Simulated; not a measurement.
# Charge state −1 of S_i (8-fold void) in Li9S3N (Pm-3m)

Aim: the structure, spin and electronic states of S_i (8-fold void) in Li9S3N (Pm-3m) with charge −1. The model is a cell of 104 host atoms with 1 S put in.

Calculated with an electronic-structure code; plane-wave PAW DFT, PBEsol and LDA; relaxation and single points of a defect supercell at fixed charge in a uniform background.

## Step 1: The structure

The cell holds 105 atoms: 72 Li, 25 S and 8 N. Cell: a = 10.909 Å, b = 10.909 Å, c = 10.909 Å, α = 90.0°, β = 90.0°, γ = 90.0°. It derives from Li9S3N (space group Pm-3m). Nearest the centre at fractional (0.000, 0.000, 0.250): S105 at 0.00 Å, Li9 at 2.28 Å, Li53 at 2.28 Å, Li34 at 2.28 Å, Li81 at 2.28 Å, Li57 at 2.28 Å, Li30 at 2.28 Å, Li2 at 2.28 Å. The cell carries charge −1.

Known beforehand: the electronic dielectric constant, 4.54, and the static one, 11.18, from a response run on this crystal (DFPT, PBEsol) at that run's own cell.

The cell's shortest repeat is 10.9 Å.

The run is spin-polarised, with the moment locked to 1 μB.

## Step 2: Relaxing the atoms, PBEsol

Each atom starts 0.05 Å or so off its site in a random direction: a symmetric start keeps its symmetry, and would miss off-centre moves and Jahn–Teller distortions. Forces are taken at one point at (¼, ¼, ¼). The cell holds 1 electron more than the neutral one, with a uniform background that keeps it neutral on the whole. The electron count is odd, so at least one spin is unpaired; this run locks the moment at 1 μB.

The input, qm1_M1.relax/input.yaml:

```yaml
crystal:
  lattice:
    - [5.45472802, 0.0, 0.0]
    - [0.0, 5.45472802, 0.0]
    - [0.0, 0.0, 5.45472802]
  atoms:
    - { symbol: Li, position: [0.78303726, 0.21696274, 0.78303726] }
    - { symbol: Li, position: [0.21696274, 0.21696274, 0.21696274] }
    - { symbol: Li, position: [0.78303726, 0.78303726, 0.78303726] }
    - { symbol: Li, position: [0.21696274, 0.78303726, 0.21696274] }
    - { symbol: Li, position: [0.78303726, 0.21696274, 0.21696274] }
    - { symbol: Li, position: [0.78303726, 0.78303726, 0.21696274] }
    - { symbol: Li, position: [0.5, 0.5, 0.5] }
    - { symbol: Li, position: [0.21696274, 0.78303726, 0.78303726] }
    - { symbol: Li, position: [0.21696274, 0.21696274, 0.78303726] }
    - { symbol: S, position: [0.5, 0.5, 0.0] }
    - { symbol: S, position: [0.0, 0.5, 0.5] }
    - { symbol: S, position: [0.5, 0.0, 0.5] }
    - { symbol: "N", position: [0.0, 0.0, 0.0] }
  supercell: [2, 2, 2]
  defects: [{ interstitial: { symbol: S, position: [0.0, 0.0, 0.25] } }]
total_charge: -1
basis:
  ecutwfc: 420
  xc_grid: 2
hamiltonian:
  xc: pbesol
kpoints:
  mp_grid: { grid: [1, 1, 1], shift: [0.25, 0.25, 0.25] }
magnetization:
  spin_polarized: true
  initial_magnetization: 1
  spin_locking: { lock_magnetization: hard }
scf:
  occupations: { method: fixed }
  max_iter: 100
output:
  forces: true
  charged_corrections: { epsilon: 4.54, static_epsilon: 11.18 }
relax:
  f_tol: 0.02
  max_steps: 80
  random_displacement: { amplitude: 0.05, seed: 7153 }
checkpoint:
  write: "../qm1_M1.relax.run"
  compress: false
  write_wavefunctions: true
  write_every: 100000
```

On the command line:

```
$ dft run input.yaml --threads 4 --pin off --max-ram 7536MiB --backend cpu --events-out ev --progress --plain --runs-dir out
```

Numbers of over 12 decimals in the logs are rounded to 6 here.

The log of the run:

```text
[... repeated set-up lines and file paths are left out, and long positions are rounded to six places ...]
Engine: dft, aarch64-unknown-linux-gnu
Pseudopotentials: kind: paw
Pseudopotential: Li, paw, valence charge 3, recommended cutoff 420 eV (normal), Li.paw
Pseudopotential: S, paw, valence charge 6, recommended cutoff 420 eV (normal), S.paw
Pseudopotential: N, paw, valence charge 5, recommended cutoff 420 eV (normal), N.paw
Functional definition: PBEsol
  exchange = pbesol_x
  correlation = pbesol_c
Crystal: 105 atoms, lattice volume = 1298.402 Å³
Basis set: ecut = 420 eV, 25413 PW (Γ), exchange–correlation on 150×150×150 points (8 copies of the dense FFT grid, shifted against one another)
Bands: 309, of which v1, the nominal top of the filled ones, is band 204 counted from 1 (203 counted from 0)
Symmetry: 1 space group operations
k-points: 1
Non-local potential: Li, projectors of the file, l = 0: 3, l = 1: 2, l = 2: 1
Non-local potential: S, projectors of the file, l = 0: 2, l = 1: 2, l = 2: 2
Non-local potential: N, projectors of the file, l = 0: 2, l = 1: 2, l = 2: 1
PAW form: soft (Blöchl's): semilocal exchange-correlation on the pseudo side does not see the compensation charge
PAW frozen core: S, regenerated for the run's functional, and the local potential with it (the file was generated under x = pbe(κ = 0.804, μ = 0.219515), c = pbe(β = 0.066725))
PAW frozen core: N, regenerated for the run's functional, and the local potential with it (the file was generated under x = pbe(κ = 0.804, μ = 0.219515), c = pbe(β = 0.066725))
PAW one-centre angular grid: Li, 110 points (default); XC on 64 Gauss nodes
PAW one-centre angular grid: S, 110 points (default); XC on 64 Gauss nodes
PAW one-centre angular grid: N, 110 points (default); XC on 64 Gauss nodes
Initial density: superposition of atomic densities (chi_scale 0.1, normalization cell, long waves kept (reshape's long-wave potential 0.24 eV rms))
Starting moments: Σ|m| = 1 μB on 105 of 105 sites
Initial wavefunctions: pseudopotential atomic-orbital guess
Functional: x = pbesol(κ = 0.804, μ = 0.123457), c = pbesol(β = 0.046)
SCF iter   1: F=—  HF=-39881.547883 eV  |F-HF|=—  |Δ(HF+E_count)|=         —  Δρ=2.13e-2 (↑1.99e-2 ↓2.13e-2)  dr2=5.03e1  dr2_m=9.23e-2  M=1.000 μB ∫|m|=1.008 μB  β_m=0.30  ethr=3.10e-3  ⟨swp⟩=5.0  Hψ=1870  notcnv=0  defer=204
preconditioner: auto → Resta (q_TF=auto, 2.249 Å⁻¹)  ε∞=3.3  [insulator: Δε(μ)=0.189 eV  Ē_g=11.095 eV  n_scr=250 (ndim 8)  ℏωp=16.7 eV  f_vac=0.000  ε∞_Penn≈3.3]
spin=Collinear: Resta preconditioning applied to the charge; magnetization (m = ρ↑ − ρ↓) channel mixes plain (no charge-response kernel on spin).
SCF iter   2: F=—  HF=-39871.275733 eV  |F-HF|=—  |Δ(HF+E_count)|=    1.03e1  Δρ=1.27e-2 (↑1.16e-2 ↓1.27e-2)  dr2=1.46e1  dr2_m=5.66e-2  M=1.000 μB ∫|m|=1.015 μB  β_m=0.43  ethr=3.10e-3  ⟨swp⟩=2.0  Hψ=903  notcnv=0  defer=203
SCF iter   3: F=—  HF=-39867.590073 eV  |F-HF|=—  |Δ(HF+E_count)|=    3.69e0  Δρ=9.73e-3 (↑6.18e-3 ↓9.73e-3)  dr2=3.65e0  dr2_m=1.50e-1  M=1.000 μB ∫|m|=1.049 μB  β_m=0.61  ethr=3.10e-3  ⟨swp⟩=2.0  Hψ=480  notcnv=0  defer=206
SCF iter   4: F=—  HF=-39867.511728 eV  |F-HF|=—  |Δ(HF+E_count)|=   7.83e-2  Δρ=8.40e-3 (↑4.40e-3 ↓8.40e-3)  dr2=3.66e0  dr2_m=9.01e-2  M=1.000 μB ∫|m|=1.089 μB  β_m=0.54  ethr=8.97e-4  ⟨swp⟩=2.0  Hψ=886  notcnv=0  defer=207
SCF iter   5: F=—  HF=-39866.861650 eV  |F-HF|=—  |Δ(HF+E_count)|=   6.50e-1  Δρ=5.00e-3 (↑1.12e-3 ↓5.00e-3)  dr2=7.40e-1  dr2_m=7.13e-2  M=1.000 μB ∫|m|=1.113 μB  β_m=0.55  ethr=8.97e-4  ⟨swp⟩=2.0  Hψ=633  notcnv=0  defer=207
SCF iter   6: F=—  HF=-39866.850478 eV  |F-HF|=—  |Δ(HF+E_count)|=   1.12e-2  Δρ=4.25e-3 (↑6.44e-4 ↓4.25e-3)  dr2=4.73e-1  dr2_m=5.48e-2  M=1.000 μB ∫|m|=1.082 μB  β_m=0.56  ethr=1.82e-4  ⟨swp⟩=2.0  Hψ=769  notcnv=0  defer=207
SCF iter   7: F=—  HF=-39866.836167 eV  |F-HF|=—  |Δ(HF+E_count)|=   1.43e-2  Δρ=3.50e-3 (↑3.47e-4 ↓3.50e-3)  dr2=3.18e-1  dr2_m=3.65e-2  M=1.000 μB ∫|m|=1.081 μB  β_m=0.78  ethr=1.16e-4  ⟨swp⟩=1.0  Hψ=417  notcnv=0  defer=204
SCF iter   8: F=—  HF=-39866.865766 eV  |F-HF|=—  |Δ(HF+E_count)|=   2.96e-2  Δρ=5.42e-3 (↑1.99e-4 ↓5.42e-3)  dr2=7.39e-1  dr2_m=8.63e-2  M=1.000 μB ∫|m|=1.134 μB  β_m=0.56  ethr=7.81e-5  ⟨swp⟩=1.5  Hψ=551  notcnv=0  defer=205  recentre
SCF iter   9: F=—  HF=-39866.841194 eV  |F-HF|=—  |Δ(HF+E_count)|=   2.46e-2  Δρ=4.71e-3 (↑1.14e-4 ↓4.71e-3)  dr2=5.60e-1  dr2_m=6.54e-2  M=1.000 μB ∫|m|=1.124 μB  β_m=0.47  ethr=7.81e-5  ⟨swp⟩=1.0  Hψ=524  notcnv=0  defer=201
SCF iter  10: F=—  HF=-39866.840026 eV  |F-HF|=—  |Δ(HF+E_count)|=   1.17e-3  Δρ=3.61e-3 (↑9.04e-5 ↓3.61e-3)  dr2=3.32e-1  dr2_m=3.86e-2  M=1.000 μB ∫|m|=1.085 μB  β_m=0.35  ethr=7.81e-5  ⟨swp⟩=1.0  Hψ=417  notcnv=0  defer=201
SCF iter  11: F=—  HF=-39866.837815 eV  |F-HF|=—  |Δ(HF+E_count)|=   2.21e-3  Δρ=3.44e-3 (↑4.48e-5 ↓3.44e-3)  dr2=2.99e-1  dr2_m=3.51e-2  M=1.000 μB ∫|m|=1.084 μB  β_m=0.43  ethr=7.81e-5  ⟨swp⟩=1.0  Hψ=527  notcnv=0  defer=201
SCF iter  12: F=—  HF=-39866.836090 eV  |F-HF|=—  |Δ(HF+E_count)|=   1.73e-3  Δρ=3.90e-3 (↑3.16e-5 ↓3.90e-3)  dr2=3.76e-1  dr2_m=4.55e-2  M=1.000 μB ∫|m|=1.102 μB  β_m=0.10  ethr=7.34e-5  ⟨swp⟩=1.0  Hψ=417  notcnv=0  defer=201
SCF iter  13: F=-39866.591307 eV  HF=-39866.839534 eV  |F-HF|=2.48e-1  |Δ(HF+E_count)|=   3.44e-3  Δρ=3.59e-3 (↑5.82e-5 ↓3.59e-3)  dr2=3.31e-1  dr2_m=3.78e-2  M=1.000 μB ∫|m|=1.087 μB  β_m=0.23  ethr=7.34e-5  ⟨swp⟩=1.0  Hψ=417  notcnv=0  defer=201
SCF iter  14: F=-39866.627435 eV  HF=-39866.836389 eV  |F-HF|=2.09e-1  |Δ(HF+E_count)|=   3.14e-3  Δρ=3.32e-3 (↑3.25e-5 ↓3.32e-3)  dr2=2.80e-1  dr2_m=3.27e-2  M=1.000 μB ∫|m|=1.085 μB  β_m=0.32  ethr=7.34e-5  ⟨swp⟩=1.0  Hψ=417  notcnv=0  defer=201
SCF iter  15: F=-39866.488867 eV  HF=-39866.837726 eV  |F-HF|=3.49e-1  |Δ(HF+E_count)|=   1.34e-3  Δρ=4.36e-3 (↑5.51e-5 ↓4.36e-3)  dr2=4.72e-1  dr2_m=5.70e-2  M=1.000 μB ∫|m|=1.118 μB  β_m=0.56  ethr=6.87e-5  ⟨swp⟩=1.0  Hψ=417  notcnv=0  defer=201
SCF iter  16: F=-39866.657747 eV  HF=-39866.836024 eV  |F-HF|=1.78e-1  |Δ(HF+E_count)|=   1.70e-3  Δρ=3.12e-3 (↑2.72e-5 ↓3.12e-3)  dr2=2.41e-1  dr2_m=2.89e-2  M=1.000 μB ∫|m|=1.084 μB  β_m=0.37  ethr=6.87e-5  ⟨swp⟩=1.0  Hψ=524  notcnv=0  defer=201
SCF iter  17: F=-39866.679615 eV  HF=-39866.835811 eV  |F-HF|=1.56e-1  |Δ(HF+E_count)|=   2.13e-4  Δρ=2.93e-3 (↑2.57e-5 ↓2.93e-3)  dr2=2.12e-1  dr2_m=2.56e-2  M=1.000 μB ∫|m|=1.084 μB  β_m=0.12  ethr=5.92e-5  ⟨swp⟩=1.0  Hψ=417  notcnv=0  defer=201
[...]
[... the SCF cycles and remarks between the steps are left out from here to the last step ...]
relax step   2: F+E_penalty+E_count = -39868.67522414 eV  Δ(F+E_penalty+E_count) = -1.839e0 eV  max|allowed force component| = 1.302e0 eV/Å  Δτ_max = 0.1964 Å  (10 SCF iters, dr2 threshold 1.00e-4 eV, accepted)
relax step   3: F+E_penalty+E_count = -39869.31503698 eV  Δ(F+E_penalty+E_count) = -6.398e-1 eV  max|allowed force component| = 1.675e-1 eV/Å  Δτ_max = 0.1723 Å  (7 SCF iters, dr2 threshold 1.00e-4 eV, accepted)
relax step   4: F+E_penalty+E_count = -39869.32170881 eV  Δ(F+E_penalty+E_count) = -6.672e-3 eV  max|allowed force component| = 6.322e-2 eV/Å  Δτ_max = 0.0768 Å  (8 SCF iters, dr2 threshold 1.75e-6 eV, accepted)
SCF iter   1: F=—  HF=-39869.346864 eV  |F-HF|=—  |Δ(HF+E_count)|=         —  Δρ=5.87e-4 (↑5.26e-4 ↓5.87e-4)  dr2=2.49e-2  dr2_m=7.10e-5  M=1.000 μB ∫|m|=1.128 μB  β_m=0.30  ethr=4.44e-5  ⟨swp⟩=5.0  Hψ=1314  notcnv=0  defer=207
SCF iter   2: F=—  HF=-39869.344063 eV  |F-HF|=—  |Δ(HF+E_count)|=   2.80e-3  Δρ=3.92e-4 (↑3.52e-4 ↓3.92e-4)  dr2=9.88e-3  dr2_m=3.61e-5  M=1.000 μB ∫|m|=1.128 μB  β_m=0.54  ethr=6.11e-6  ⟨swp⟩=1.5  Hψ=635  notcnv=0  defer=203
SCF iter   3: F=—  HF=-39869.342796 eV  |F-HF|=—  |Δ(HF+E_count)|=   1.27e-3  Δρ=1.27e-4 (↑1.14e-4 ↓1.27e-4)  dr2=9.37e-4  dr2_m=3.25e-6  M=1.000 μB ∫|m|=1.127 μB  β_m=0.51  ethr=2.43e-6  ⟨swp⟩=2.0  Hψ=621  notcnv=0  defer=207
SCF iter   4: F=—  HF=-39869.342656 eV  |F-HF|=—  |Δ(HF+E_count)|=   1.40e-4  Δρ=4.14e-5 (↑3.84e-5 ↓4.14e-5)  dr2=9.40e-5  dr2_m=5.69e-7  M=1.000 μB ∫|m|=1.127 μB  β_m=0.64  ethr=2.30e-7  ⟨swp⟩=2.0  Hψ=637  notcnv=0  defer=201
SCF iter   5: F=—  HF=-39869.341761 eV  |F-HF|=—  |Δ(HF+E_count)|=   8.96e-4  Δρ=3.09e-5 (↑1.67e-5 ↓3.09e-5)  dr2=4.44e-5  dr2_m=1.03e-6  M=1.000 μB ∫|m|=1.127 μB  β_m=0.53  ethr=2.31e-8  ⟨swp⟩=2.0  Hψ=636  notcnv=0  defer=200
SCF iter   6: F=—  HF=-39869.341756 eV  |F-HF|=—  |Δ(HF+E_count)|=   4.66e-6  Δρ=9.16e-6 (↑7.39e-6 ↓9.16e-6)  dr2=3.69e-6  dr2_m=5.40e-8  M=1.000 μB ∫|m|=1.127 μB  β_m=0.60  ethr=1.09e-8  ⟨swp⟩=2.0  Hψ=732  notcnv=0  defer=200
SCF iter   7: F=—  HF=-39869.341756 eV  |F-HF|=—  |Δ(HF+E_count)|=   2.69e-7  Δρ=2.44e-6 (↑2.23e-6 ↓2.44e-6)  dr2=3.02e-7  dr2_m=2.29e-9  M=1.000 μB ∫|m|=1.127 μB  β_m=0.71  ethr=9.06e-10  ⟨swp⟩=2.0  Hψ=634  notcnv=0  defer=200
SCF iter   8: F=—  HF=-39869.341756 eV  |F-HF|=—  |Δ(HF+E_count)|=   9.52e-8  Δρ=1.45e-6 (↑1.45e-6 ↓1.45e-6)  dr2=1.29e-7  dr2_m=1.79e-10  M=1.000 μB ∫|m|=1.127 μB  β_m=0.59  ethr=2.46e-11  ⟨swp⟩=3.0  Hψ=1431  notcnv=0
SCF iter   9: F=-39869.341756 eV  HF=-39869.341756 eV  |F-HF|=1.82e-9  |Δ(HF+E_count)|=   1.73e-8  Δρ=3.45e-7 (↑3.37e-7 ↓3.45e-7)  dr2=4.40e-9  dr2_m=2.70e-11  M=1.000 μB ∫|m|=1.127 μB  ethr=2.46e-11  ⟨swp⟩=3.0  Hψ=1251  notcnv=0
SCF 5 converged in 9 iterations: F = -39869.341756 eV  dr2 = 4.40e-9
relax step   5: F+E_penalty+E_count = -39869.34175635 eV  Δ(F+E_penalty+E_count) = -2.005e-2 eV  max|allowed force component| = 6.095e-3 eV/Å  Δτ_max = 0.0254 Å  (9 SCF iters, accepted)
NSCF: frozen V_eff on 1 k-points
the band table was solved once a step of the walk had ended and its energy, with any forces and stress, was formed, with the checks that follow a solve (2939 applications of the Hamiltonian). They found nothing against the state; [...]
SCF converged after 9 iterations
Stability checked in part: among states of this total moment the steps that led to this state did not find it unstable. No probe was made; neither looks for a lower state of another moment (fixed_total_moment; see scf.lower_state_search)
Magnetization: 1.0000 μB (204.0000 up, 203.0000 down)
Absolute magnetization: 1.1271 μB (∫|ρ↑−ρ↓|, with the PAW one-centre terms)
Spin contamination: 0.0039 ħ² per cell (⟨S²⟩ above its minimum at these occupations)
Per-site moments (μB) at R_I (Å): [(2.2104324439123906e-5, 0.849469), (0.00186165, 0.898571), (2.164761224963232e-5, 0.845551), [... 102 left out ...]
Free energy (F): -39869.341756 eV
Harris-Foulkes:  -39869.341756 eV  (|F-HF|=1.82e-9)
Internal energy: -39869.341756 eV  (E = F + TS)
E sigma→0 (E₀):  -39869.341756 eV
Fermi energy:    4.524020 (↑ 4.524020, ↓ 4.506844) eV
--- Per-component energies (eV) ---
  E_band       = -5896.103866
  E_kinetic    = 5388.155646
  E_local      = -12780.298422  (includes V_loc(G=0)·N_el)
  E_nonlocal   = -1302.464859
  E_hartree    = 3895.618334
  E_xc         = -3711.782153
  E_vxc        = -3874.849157  (∫ρ·V_xc dr)
  E_paw        = -16995.795591  (= ΣΔE_a)
  E_vpaw       = -1117.884911  (= ΣTr[D̂ρ^β])
  E_aug_tail   = 0.001970  (compensation charges beyond the density's cutoff)
  E_ewald      = -14364.550204
  E_core_change = 1.773523  (= ΣΔE_core)
  E_smearing   = -0.000000  (= −TS)
  E_closure    = -0.000000  (closes the sum)
  E_deformation_potential = -14.221797  (in the stress; not in F)
  Σ components = -39869.341756   (vs F -39869.341756, Δ=0.00e0)
--- Forces (eV/Å), atoms counted from 1 ---
  atom   1  Li     0.00244746    -0.00010627    -0.00226006
  atom   2  Li    -0.00119043    -0.00224130    -0.00401211
  [... 6 atoms left out ...]
  atom   9  Li    -0.00472959    -0.00331722     0.00363654
  [... 20 atoms left out ...]
  atom  30  Li    -0.00201326     0.00175568    -0.00402963
  [... 3 atoms left out ...]
  atom  34  Li    -0.00160878     0.00085814     0.00505703
  [... 2 atoms left out ...]
  atom  37  S     -0.00020002     0.00053672     0.00188466
  [... 15 atoms left out ...]
  atom  53  Li     0.00508972    -0.00499661     0.00502348
  [... 3 atoms left out ...]
  atom  57  Li     0.00081623    -0.00183365    -0.00438731
  [... 23 atoms left out ...]
  atom  81  Li     0.00301628     0.00412777     0.00404427
  [... 2 atoms left out ...]
  atom  84  Li     0.00128185     0.00114384    -0.00349537
  [... 20 atoms left out ...]
  atom 105  S     -0.00064883     0.00097637    -0.00195599
  max |Σ_I F_I| component: 5.79e-6 eV/Å
--- Charged-cell corrections in eV (Makov–Payne, q = -1.000 e, ε = 11.180) ---
  F (periodic)     = -39869.341756  (uncorrected; the corrections below are reported, never added to it)
  E_corr1          = +0.167487  (monopole, q²α_M/2εL)
  F Makov-Payne    = -39869.174269  (F + E_corr1; no measured alignment; for a localised charge, not one spread in a band: unchecked)
  no potential alignment in this run, which stands beside a crystal: run the host's input off dft write-host-input, and read the two finished runs by dft place-levels (neither reads a slab, a wire or a sheet, whose cell leaves a vacuum)
--- Band table (eV) ---
  k-point 0 ↑: bands = ["-41.5251", "-41.5245", "-41.5218", "-41.5214", [... 301 left out ...] "11.9680", "11.9928", "12.0115", "12.0474"]
  k-point 0 ↓: bands = ["-41.5251", "-41.5245", "-41.5217", "-41.5214", [... 301 left out ...] "11.9737", "11.9975", "12.0144", "12.0511"]
--- Relaxed structure (5 steps of the walk, 5 accepted, 0 SCFs on fresh bases) ---
  F+E_penalty+E_count = -39869.34175635 eV   max|allowed force component| = 6.095e-3 eV/Å
  atoms:
    - { symbol: Li, position: [0.394706, 0.108580, 0.393568] }
    - { symbol: Li, position: [0.111078, 0.111283, 0.113038] }
    [... 6 atoms left out ...]
    - { symbol: Li, position: [0.112355, 0.109895, 0.387397] }
    [... 20 atoms left out ...]
    - { symbol: Li, position: [0.111252, 0.888529, 0.113779] }
    [... 3 atoms left out ...]
    - { symbol: Li, position: [0.110260, 0.887507, 0.386961] }
    [... 2 atoms left out ...]
    - { symbol: S, position: [0.000410, 0.720404, 0.250279] }
    [... 15 atoms left out ...]
    - { symbol: Li, position: [0.889818, 0.113140, 0.386880] }
    [... 3 atoms left out ...]
    - { symbol: Li, position: [0.888339, 0.111410, 0.113827] }
    [... 23 atoms left out ...]
    - { symbol: Li, position: [0.887379, 0.890202, 0.387695] }
    [... 2 atoms left out ...]
    - { symbol: Li, position: [0.888964, 0.889089, 0.113335] }
    [... 20 atoms left out ...]
    - { symbol: S, position: [-4.965221921281431e-5, 0.000119, 0.250503] }
```

Elapsed: 4.8 min, on 4 threads of Arm Neoverse V2, shared host; peak memory 4.1 GiB.

Step by step:

| step | energy less that of the first step (eV) | largest force component (eV/Å) |
| --- | --- | --- |
| 1 | 0.0000 | 2.5117 |
| 2 | -1.8390 | 1.3023 |
| 3 | -2.4788 | 0.1675 |
| 4 | -2.4854 | 0.0632 |
| 5 | -2.5055 | 0.0061 |

The atoms that moved most (Å, from the sites as typed, ahead of the random displacement, the mean shift of all atoms taken out):

| atom | dx | dy | dz | length |
| --- | --- | --- | --- | --- |
| S12 | 0.324 | -0.008 | -0.001 | 0.324 |
| S37 | 0.005 | -0.324 | -0.001 | 0.324 |
| S11 | -0.005 | 0.324 | -0.001 | 0.324 |
| S64 | -0.324 | 0.007 | 0.001 | 0.324 |
| N26 | -0.002 | -0.002 | 0.116 | 0.116 |
| N13 | 0.002 | 0.001 | -0.116 | 0.116 |
| Li53 | -0.018 | 0.049 | -0.054 | 0.075 |
| Li59 | -0.053 | 0.051 | 0.000 | 0.074 |

The largest force component ends at 0.0061 eV/Å, within the tolerance of 0.02 eV/Å. The energy fell by 2.51 eV, counted from the randomly displaced start.

Neighbours of S105 at the end:

| atom | distance (Å) |
| --- | --- |
| Li9 | 2.273 |
| Li84 | 2.274 |
| Li34 | 2.275 |
| Li53 | 2.275 |
| Li57 | 2.276 |
| Li30 | 2.276 |
| Li81 | 2.277 |
| Li2 | 2.278 |

(Continued in part 2 of 2.)

[Logs are printed without paths, hosts, clocks, repeated set-up lines and the standing remarks that a program may print on its own settings, such as how far it seeks lower states.]

[Hosts, paths, dates, database ids (printed as entryN), source tags and the programs' standing remarks are cut or masked in the printed files.]

[A defect's name tells the site on which it was built; relaxed atoms can leave that site.]

[For some hosts the program warned that the k-mesh of the response run may be too coarse for force constants and the static dielectric constant; such warnings are not shown here.]
